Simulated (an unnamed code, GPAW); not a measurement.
# Polarisability and absorbance of two-dimensional TiI2 (model structure), part 2 of 2

Wanted: the polarisability per area and the absorbance of a TiI2 (model structure) sheet. The structure is a model built here, which may or may not match a known phase. The cell is first relaxed with the unnamed code.

GPAW 26.7.0; DFT, PBE, plane-wave PAW (GPAW data sets), scalar-relativistic, RPA, optical limit.

So far: Starting point; Relaxation.

## Step 3: Ground state

First the ground state: is it a metal or has it a gap?

This step: DFT, PBE, plane-wave PAW (GPAW data sets), scalar-relativistic, ground state (GPAW 26.7.0).

The cell differs from the one that the last finished run ended in (c 30.847 → 19.246 Å).

Input file gs.py:

```python
from ase import Atoms
from ase.dft.bandgap import bandgap
from gpaw import GPAW, PW, FermiDirac

atoms = Atoms(['I', 'I', 'Ti'],
              cell=[[3.847581470991, 0.000000000000, 0.000000000000],
                    [-1.923790735495, 3.332103297008, 0.000000000000],
                    [0.000000000000, 0.000000000000, 19.246000000000]],
              scaled_positions=[[0.000000000000, 0.000000000000, 0.591687573400],
                                [0.666666666667, 0.333333333333, 0.408312426600],
                                [0.333333333333, 0.666666666667, 0.500000000000]],
              pbc=[True, True, False])
atoms.calc = GPAW(mode=PW(450), xc='PBE', kpts={'size': (7, 7, 1), 'gamma': True},
                  occupations=FermiDirac(0.05), maxiter=150, txt='gs.txt')
print('energy (eV)', atoms.get_potential_energy())
print('Fermi level (eV)', atoms.calc.get_fermi_level())
print('valence electrons', atoms.calc.get_number_of_electrons())
print('gap (eV)', bandgap(atoms.calc, output=None)[0])
print('direct gap (eV)', bandgap(atoms.calc, direct=True, output=None)[0])
atoms.calc.write('gs.gpw')
```

Run with:

```bash
$ OMP_NUM_THREADS=1 python gs.py
```

Numbers of over 12 decimals in the logs are rounded to 6 here.

Output:

```text
__  _  _
 | _ |_)|_||  |
 |__||  | ||/\| - 26.7.0

Versions:
  Python: 3.12.14
  ASE:    3.29.0
  Numpy:  2.5.5
  Scipy:  1.18.1
  Libxc:  7.0.0

Input parameters:
  mode=PW(ecut=450.000000),
  kpts=MonkhorstPack(size=(7, 7, 1), gamma=True),
  maxiter=150,
  occupations=Occupations(name='fermi-dirac', width=0.05, fixmagmom=False),
  xc=XC(name='PBE')

Diagonalizing LCAO Hamiltonian
Converting LCAO to pw mode

       I
         Ti

             I

Atoms  # Å, Bohr magnetons
|   | symbol |         x |        y |         z |    initial magnetic moments |
| 0 |      I |  0.000000 | 0.000000 | 11.387619 | ( 0.0000,  0.0000,  0.0000) |
| 1 |      I |  1.923791 | 1.110701 |  7.858381 | ( 0.0000,  0.0000,  0.0000) |
| 2 |     Ti | -0.000000 | 2.221402 |  9.623000 | ( 0.0000,  0.0000,  0.0000) |

Unit cell  # Å
| periodic |         x |        y |         z |   lengths |     angles |
|      yes |  3.847581 | 0.000000 |  0.000000 |  3.847581 |  90.000000 |
|      yes | -1.923791 | 3.332103 |  0.000000 |  3.847581 |  90.000000 |
|       no |  0.000000 | 0.000000 | 19.246000 | 19.246000 | 120.000000 |

Number of symmetries: 6
Symmetry operations  # r_c * U_cc + t_c -> r_c
|   | kind |            matrix            |
| 0 |  σ   |  1, 1, 0,  0,-1, 0,  0, 0, 1 |
| 1 |  E   |  1, 0, 0,  0, 1, 0,  0, 0, 1 |
| 2 |  C3  |  0, 1, 0, -1,-1, 0,  0, 0, 1 |
| 3 |  σ   |  0,-1, 0, -1, 0, 0,  0, 0, 1 |
| 4 |  σ   | -1, 0, 0,  1, 1, 0,  0, 0, 1 |
| 5 |  C3  | -1,-1, 0,  1, 0, 0,  0, 0, 1 |

BZ-sampling:
  Number of BZ points: 49
  Number of IBZ points: 8

  Monkhorst-Pack size: [7, 7, 1]
  Monkhorst-Pack shift: [0, 0, 0]

K-points  # in reciprocal-cell coordinates
|   |                                coordinates |     weight |
| 0 | (  0.00000000,   0.00000000,   0.00000000) | 0.02040816 |
| 1 | (  0.14285714,   0.00000000,   0.00000000) | 0.12244898 |
| 2 | (  0.28571429,  -0.14285714,   0.00000000) | 0.12244898 |
| 3 | (  0.28571429,   0.00000000,   0.00000000) | 0.12244898 |
| 4 | (  0.42857143,  -0.14285714,   0.00000000) | 0.24489796 |
| 5 | (  0.42857143,   0.00000000,   0.00000000) | 0.12244898 |
| 6 | (  0.42857143,   0.28571429,   0.00000000) | 0.12244898 |
| 7 | (  0.42857143,   0.42857143,   0.00000000) | 0.12244898 |

Plane wave coefficients: 5383
Cutoff: 450.000000 eV

Spin-components: 1 (collinear spins)
Bands:           20
Projectors:      16
Spin-degeneracy: 2
Datatype:        complex128

Parallelization:
  kpt:    1
  domain: 1
  band:   1

Density:
  Valence electrons: 26.0
  Components: 1
  Grid points: [20 20 96]
  Charge: 0.0  # |e|

Potential:
  Grid points: [20 20 96]

species:
  I:
    name:    Iodine
    id:
    Z:       53.0
    valence: 7
    core:    46
    charge:  0.0  # [|e|]
    compensation charges:
      type: gauss
      rc: 0.37  # [Å]
      lmax: 2
    cutoffs:
      filter: 2.06  # [Å]
      core: 2.90  # [Å]
    projectors
    | kind |    occ | energy [eV] | rcut [Å] |
    |   5s |  2.000 |     -17.382 |    1.164 |
    |   5p |  5.000 |      -7.088 |    1.164 |
    |    s |        |       9.829 |    1.164 |
    |    p |        |      20.123 |    1.164 |
    |    d |        |       0.000 |    1.164 |

    Using partial waves for I as LCAO basis

  Ti:
    name:    Titanium
    id:
    Z:       22.0
    valence: 12
    core:    10
    charge:  0.0  # [|e|]
    compensation charges:
      type: gauss
      rc: 0.38  # [Å]
      lmax: 2
    cutoffs:
      filter: 2.23  # [Å]
      core: 1.02  # [Å]
    projectors
    | kind |    occ | energy [eV] | rcut [Å] |
    |   3s |  2.000 |     -62.623 |    1.270 |
    |   4s |  2.000 |      -4.466 |    1.270 |
    |   3p |  6.000 |     -38.862 |    1.058 |
    |   4p |  0.000 |      -1.466 |    1.058 |
    |   3d |  2.000 |      -4.258 |    1.058 |
    |    d |        |      22.953 |    1.058 |

    Using partial waves for Ti as LCAO basis

Reference energy: -410305.605614  # eV

eigensolver:
  PPCG
  Converge bands: occupied
  niter=2

density mixing:
  MSR1-Mixer
  Pratt-step length: 0.05
  Maximum mixing coefficient: 0.75
  Old densities: 10
  SVD Regularization: 0.005
  Good broyden scale: 1.0
  Trust region scale: 1.0
  Backstep threshold: 4.0
  History deletion threshold: 6.0
  Fourier metric: weight=20.0, sigma=0.015

occupation numbers:
  Fermi-Dirac:
    width: 0.0500  # eV

poisson solver:
  ecut: 3600.000000  # eV

xc functional:
  name: PBE with 2 nearest neighbor stencil

convergence criteria:
- Maximum [total energy] change in last 3 cyles: 0.0005 eV / valence electron
- Maximum integral of absolute [dens]ity change: 0.0001 electrons / valence electron
- Maximum integral of absolute [eigenst]ate change: 4e-08 eV^2 / valence electron
maximum number of iterations: 150

SCF iterations
|iter     |      energy | eigst |  dens |
|iter:   1||  -11.693700 | +0.01 |       |
|iter:   2||  -11.575648 | -1.65 | -1.24 |
|iter:   3||  -11.444466 | -1.76 | -1.34 |
|iter:   4||  -11.436956 | -2.89 | -1.62 |
|iter:   5||  -11.439811c| -3.18 | -1.89 |
|iter:   6||  -11.440382c| -3.90 | -2.44 |
|iter:   7||  -11.440455c| -4.34 | -3.00 |
|iter:   8||  -11.440462c| -4.98 | -3.54 |
|iter:   9||  -11.440462c| -5.41 | -4.17c|
|iter:  10||  -11.440462c| -5.91 | -4.35c|
|iter:  11||  -11.440461c| -6.29 | -4.85c|
|iter:  12||  -11.440462c| -6.80 | -5.58c|
|iter:  13||  -11.440461c| -7.17 | -6.05c|
|iter:  14||  -11.440461c| -7.48c| -6.39c|

Converged in 14 steps
Energy contributions relative to reference atoms: (reference = -410305.605614)

Energy contributions:
  Kinetic:          17.623841
  Coulomb:         -15.873171
  Zero:             -0.154106
  External:          0.000000
  Xc:              -13.027385
  Entropy:          -0.019280
  Spinorbit:         0.000000
  ----------------------------
  Free energy:     -11.450101
  Extrapolated:    -11.440461

dipole moment: (-8.664966, -16.740633, 0.000169)  # |e|*Ang

Fermi level: 0.240
Eigenvalues  # (at kpt = [0.000, 0.000, 0.000])
| band index |      eig [eV] | occ [0-2] |
|          0 |       -57.503 |     2.000 |
|        ... |               |           |
|          7 |        -3.625 |     2.000 |
|          8 |        -3.095 |     2.000 |
|          9 |        -3.095 |     2.000 |
|         10 |        -1.879 |     2.000 |
|         11 |        -1.879 |     2.000 |
|         12 |         0.032 |     1.969 |
|         13 |         0.115 |     1.847 |
|         14 |         0.115 |     1.847 |
|         15 |         1.661 |     0.000 |
|         16 |         1.661 |     0.000 |
|         17 |         2.652 |     0.000 |
|         18 |         3.356 |     0.000 |
|         19 |         3.788 |     0.000 |

No gap
No difference between direct/indirect transitions
vacuum-level: 3.760  # V

--- standard output ---
energy (eV) -11.440461
Fermi level (eV) 0.239742
valence electrons 26.0
gap (eV) 0.0
direct gap (eV) 0.0
```

Numbers from this step:

- energy: -11.44 eV
- Fermi energy: 0.2397 eV
- electrons: 26

There are states at the Fermi level within the smearing, so the occupations stay smeared and the carriers get a Drude term.

## Step 4: Bands for the response

The response needs many more empty bands than the density does.

This step: DFT, PBE, plane-wave PAW (GPAW data sets), scalar-relativistic, bands at fixed density (GPAW 26.7.0).

Input file nscf.py:

```python
from ase.dft.bandgap import bandgap
from gpaw import GPAW, FermiDirac

calc = GPAW('gs.gpw').fixed_density(kpts={'size': (24, 24, 1), 'gamma': True}, nbands=59, convergence={'bands': 53},
                                    occupations=FermiDirac(0.05), txt='nscf.txt')
print('gap (eV)', bandgap(calc, output=None)[0])
print('direct gap (eV)', bandgap(calc, direct=True, output=None)[0])
print('top band over the Fermi level (eV)', min(calc.get_eigenvalues(kpt=k)[52] for k in range(len(calc.get_ibz_k_points()))) - calc.get_fermi_level())
calc.write('full.gpw', mode='all')
```

Run with:

```bash
$ OMP_NUM_THREADS=1 python nscf.py
```

Output:

```text
Diagonalizing LCAO Hamiltonian
Converting LCAO to pw mode
convergence criteria:
- Maximum integral of absolute [eigenst]ate change: 4e-08 eV^2 / valence electron
maximum number of iterations: 150

SCF iterations
|iter     |      energy | eigst |  dens |
|iter:   1||             | +3.48 |       |
|iter:   2||             | +2.09 |       |
|iter:   3||             | +1.15 |       |
|iter:   4||             | -0.05 |       |
|iter:   5||             | -1.04 |       |
|iter:   6||             | -1.97 |       |
|iter:   7||             | -2.75 |       |
|iter:   8||             | -3.56 |       |
|iter:   9||             | -4.27 |       |
|iter:  10||             | -5.01 |       |
|iter:  11||             | -5.63 |       |
|iter:  12||             | -6.28 |       |
|iter:  13||             | -6.79 |       |
|iter:  14||             | -7.31 |       |
|iter:  15||             | -7.70c|       |
SCF steps: 15
  __  _  _
 | _ |_)|_||  |
 |__||  | ||/\| - 26.7.0

Versions:
  Python: 3.12.14
  ASE:    3.29.0
  Numpy:  2.5.5
  Scipy:  1.18.1
  Libxc:  7.0.0

Input parameters:
  mode=PW(ecut=450.000000),
  convergence={'bands': 53},
  gpts=array([20, 20, 96]),
  kpts=MonkhorstPack(size=(24, 24, 1), gamma=True),
  maxiter=150,
  nbands=59,
  occupations=Occupations(name='fermi-dirac', width=0.05, fixmagmom=False),
  parallel={},
  xc=XC(name='PBE')

--- standard output ---
gap (eV) 0.0
direct gap (eV) 0.0
top band over the Fermi level (eV) 15.293178
```

## Step 5: Dielectric function, RPA

Local fields let the induced charge screen the field inside the cell, which as a rule lowers ε, most along directions where the density is uneven.

This step: DFT, PBE, plane-wave PAW (GPAW data sets), scalar-relativistic, RPA, optical limit (GPAW 26.7.0).

Input file df.py:

```python
from gpaw.response.df import DielectricFunction

df = DielectricFunction('full.gpw', frequencies={'type': 'nonlinear', 'domega0': 0.03, 'omega2': 8},
                        ecut=30,
                        eta=0.1,
                        nbands=53,
                        truncation='2D',
                        rate=0.03,
                        txt='df.txt')
for direction in ['x', 'z']:
    df.get_polarizability(xc='RPA', direction=direction, filename=f'df_{direction}.csv')
```

Run with:

```bash
$ OMP_NUM_THREADS=1 python df.py
```

Output:

```text
Using integrator: PointIntegrator
NonLinearFrequencyDescriptor(from 0.000 to 75.033 eV, 513 points)
Nonperiodic BCs:  [False False  True]
Using integrator: PointIntegrator
NonLinearFrequencyDescriptor(from 0.000 to 75.033 eV, 513 points)
Nonperiodic BCs:  [False False  True]
Using integrator: PointIntegrator

Calculating chi0 body with:
    Ground state adapter containing:
    Number of spins: 1
    Number of kpoints: 576
    Number of irreducible kpoints: 61
    Number of completely occupied states: 12
    Number of partially occupied states: 15

    Linear response parametrization:
    q_c: [0.0, 0.0, 0.0]
    Number of frequency points: 513
    Planewave cutoff: 30.0
    Number of bands: 53
    Number of planewaves: 95
    Broadening (eta): 0.1

Integrating chi0 body.

Symmetries of q_c:
    Direct symmetries (Uq -> q): 6
    Indirect symmetries (TUq -> q): 6
In total 12 allowed symmetries.

61 groups of equivalent kpoints. 89.409722% reduction.

Integral kind: spectral function

Calculating chi0 optical extensions with:
    Ground state adapter containing:
    Number of spins: 1
    Number of kpoints: 576
    Number of irreducible kpoints: 61
    Number of completely occupied states: 12
    Number of partially occupied states: 15

    Linear response parametrization:
    Number of frequency points: 513
    Planewave cutoff: 30.0
    Number of bands: 53
    Number of planewaves: 95
    Broadening (eta): 0.1
Integrating chi0 head and wings.

Symmetries of q_c:
    Direct symmetries (Uq -> q): 6
    Indirect symmetries (TUq -> q): 6
In total 12 allowed symmetries.

61 groups of equivalent kpoints. 89.409722% reduction.

Integral kind: spectral function wings

Calculating drude chi0 with:
    Number of frequency points:513
    Plasma frequency decay rate: 0.03 eV

    Ground state adapter containing:
    Number of spins: 1
    Number of kpoints: 576
    Number of irreducible kpoints: 61
    Number of completely occupied states: 12
    Number of partially occupied states: 15

Symmetries of q_c:
    Direct symmetries (Uq -> q): 6
    Indirect symmetries (TUq -> q): 6
In total 12 allowed symmetries.

61 groups of equivalent kpoints. 89.409722% reduction.

Integral kind: intraband
Plasma frequency:
[[1.96+0.j 0.  -0.j 0.  -0.j]
 [0.  -0.j 1.96+0.j 0.  -0.j]
 [0.  -0.j 0.  -0.j 0.  +0.j]]
```

This step gave:

| Property | Result |
| --- | --- |
| strongest absorbance peak | 7.291 eV |
| peak absorbance | 13.35 % |

Some rows of df_x.csv (energy; Re and Im without local fields; Re and Im with them):

```text
0.000000, 6674.730994, 0.000000, 6674.426358, 0.000000
0.460735, -37.506913, 13.480720, -37.812695, 13.516630
0.943989, -7.158558, 1.997660, -7.479938, 1.996725
1.451455, -1.946478, 1.222167, -2.274574, 1.229686
1.984998, 0.344850, 0.603198, -0.018513, 0.590496
2.546682, 1.480138, 0.571052, 1.102264, 0.531199
3.138794, 2.599950, 0.478138, 2.133627, 0.435204
3.763875, 3.443172, 2.154040, 2.936044, 1.893027
4.424758, 3.839783, 3.648624, 3.300282, 3.141636
5.124608, 0.664476, 3.462155, 0.576307, 3.171624
5.866977, 0.846141, 2.208788, 0.640464, 2.046133
6.655862, 1.342410, 2.543712, 0.891239, 2.338252
7.495775, 0.399680, 3.285422, -0.026134, 2.734492
8.391833, -0.521014, 2.950805, -0.740728, 2.195089
9.349861, -1.384709, 3.450428, -0.574008, 2.209509
10.376517, -1.476098, 2.031104, -0.704529, 1.576436
11.479449, -1.446101, 1.278598, -0.853964, 1.257930
12.667487, -1.264910, 0.762282, -0.894236, 0.928094
13.950874, -1.022642, 0.466982, -0.848056, 0.575705
```

The absorbance of the free sheet, E ∥ x has structure finer than the step of the table below, so its rows give means over 0.5 eV, whole bins alone (the curve runs from 0.305 to 15.2 eV). Peaks (eV: height): 4.79: 11.2, 7.27: 13.3, 7.97: 13.1, 9.35: 11.6, 10.88: 10.7.

The absorbance of the free sheet, E ∥ x by photon energy; means over each step:

photon energy (eV), absorbance of the free sheet, E ∥ x (%) and a bar:
```
      1.0        1.3 #
      1.5        1.0 #
      2.0        0.8 
      2.5        0.8 
      3.0        0.8 
      3.5        2.4 ####
      4.0        5.1 ###########
      4.5        9.0 #####################
      5.0        9.9 ########################
      5.5        8.2 ###################
      6.0        7.6 ##################
      6.5        9.0 #####################
      7.0       11.8 #############################
      7.5       12.3 ##############################
      8.0       12.3 ##############################
      8.5       10.2 ########################
      9.0        9.8 #######################
      9.5       10.7 ##########################
     10.0        9.3 ######################
     10.5        9.6 #######################
     11.0        9.8 #######################
     11.5        8.5 ####################
     12.0        7.7 ##################
     12.5        6.9 ################
     13.0        6.5 ###############
     13.5        5.3 ############
     14.0        4.7 ##########
     14.5        4.3 #########
```

The Im polarisability per area by photon energy; read off at these points:

```csv
photon energy (eV),E ∥ x (Å),E ∥ z (Å)
0.50,10.8,8.9e-4
1.00,1.84,0.00188
1.50,1.10,0.00334
2.00,0.587,0.00208
2.50,0.546,0.00243
3.00,0.419,0.00741
3.50,1.07,0.0401
4.00,2.19,0.0381
4.50,3.70,0.0231
4.75,4.18,0.0173
5.00,3.36,0.0184
5.50,2.68,0.0224
6.00,1.97,0.0379
6.28,2.72,0.0383
6.50,2.28,0.0520
7.00,3.22,0.0814
7.27,3.34,0.0780
7.50,2.74,0.0642
8.00,2.99,0.0788
8.50,2.15,0.112
9.00,1.86,0.122
9.35,2.21,0.191
9.50,1.98,0.220
10.00,1.57,0.195
10.50,1.58,0.174
11.00,1.63,0.166
11.50,1.27,0.181
12.00,1.10,0.184
12.50,0.920,0.224
13.00,0.864,0.305
13.50,0.656,0.322
14.00,0.550,0.322
14.40,0.485,0.389
14.50,0.481,0.376
15.00,0.485,0.357
```

The Re polarisability per area by photon energy:

```csv
photon energy (eV),E ∥ x (Å),E ∥ z (Å)
0.5,-32.3,0.433
1.0,-6.35,0.435
1.5,-2.02,0.437
2.0,0.0261,0.441
2.5,1.05,0.450
3.0,1.88,0.467
3.5,3.12,0.460
4.0,2.92,0.454
4.5,3.04,0.449
5.0,0.706,0.469
5.5,0.316,0.486
6.0,0.928,0.497
6.5,0.785,0.521
7.0,0.932,0.515
7.5,-0.0189,0.518
8.0,-0.447,0.540
8.5,-0.759,0.562
9.0,-0.487,0.600
9.5,-0.847,0.573
10.0,-0.623,0.534
10.5,-0.715,0.530
11.0,-1.02,0.547
11.5,-0.854,0.572
12.0,-0.977,0.603
12.5,-0.895,0.672
13.0,-0.969,0.683
13.5,-0.864,0.600
14.0,-0.836,0.639
14.5,-0.683,0.609
15.0,-0.617,0.661
```

## Step 6: What came out

| Property | Result |
| --- | --- |
| strongest absorbance peak | 7.29 eV |
| peak absorbance | 13.3 % |

**Reading.** At this level (PBE, RPA) the TiI2 sheet is metallic or nearly so and absorbs 0.8 % of green light at normal incidence. In the base run the highest peak of the absorbance, the carriers’ rise at the lowest energies apart, is 13.3 % of normally incident light, at 7.29 eV (E ∥ x, up to 15 eV). The carriers' damping of 0.03 eV is typed, not computed; it shapes the response at the lowest energies. The run has no spin polarisation; magnetic order or correlation, untested here, could change the spectrum. Spin-orbit coupling is left out although heavy atoms are present. The sum runs over mesh points, so small or evenly spaced maxima can still be ripples of the mesh. The curves end at 15 eV, about where the summed bands run out. GPAW gives the polarisability directly, with the Coulomb interaction cut off across the sheet. In this version of GPAW the matrix elements of the optical limit are incomplete, which can lower ε − 1 by up to a tenth where first-row anions or d states rule, and shift it by more in d metals. GPAW's carrier term has the form −ωp²/(ω + i·rate)², which damps like twice the rate and fails at low energy, so the curves leave the lowest energies out.

[Machine, clock and banner lines and Python warnings are left out of the logs.]

[Logs are printed without paths, hosts, clocks, repeated set-up lines and the standing remarks that a program may print on its own settings, such as how far it seeks lower states.]

[Hosts, paths, dates, database ids (printed as entryN), source tags and the programs' standing remarks are cut or masked in the printed files.]
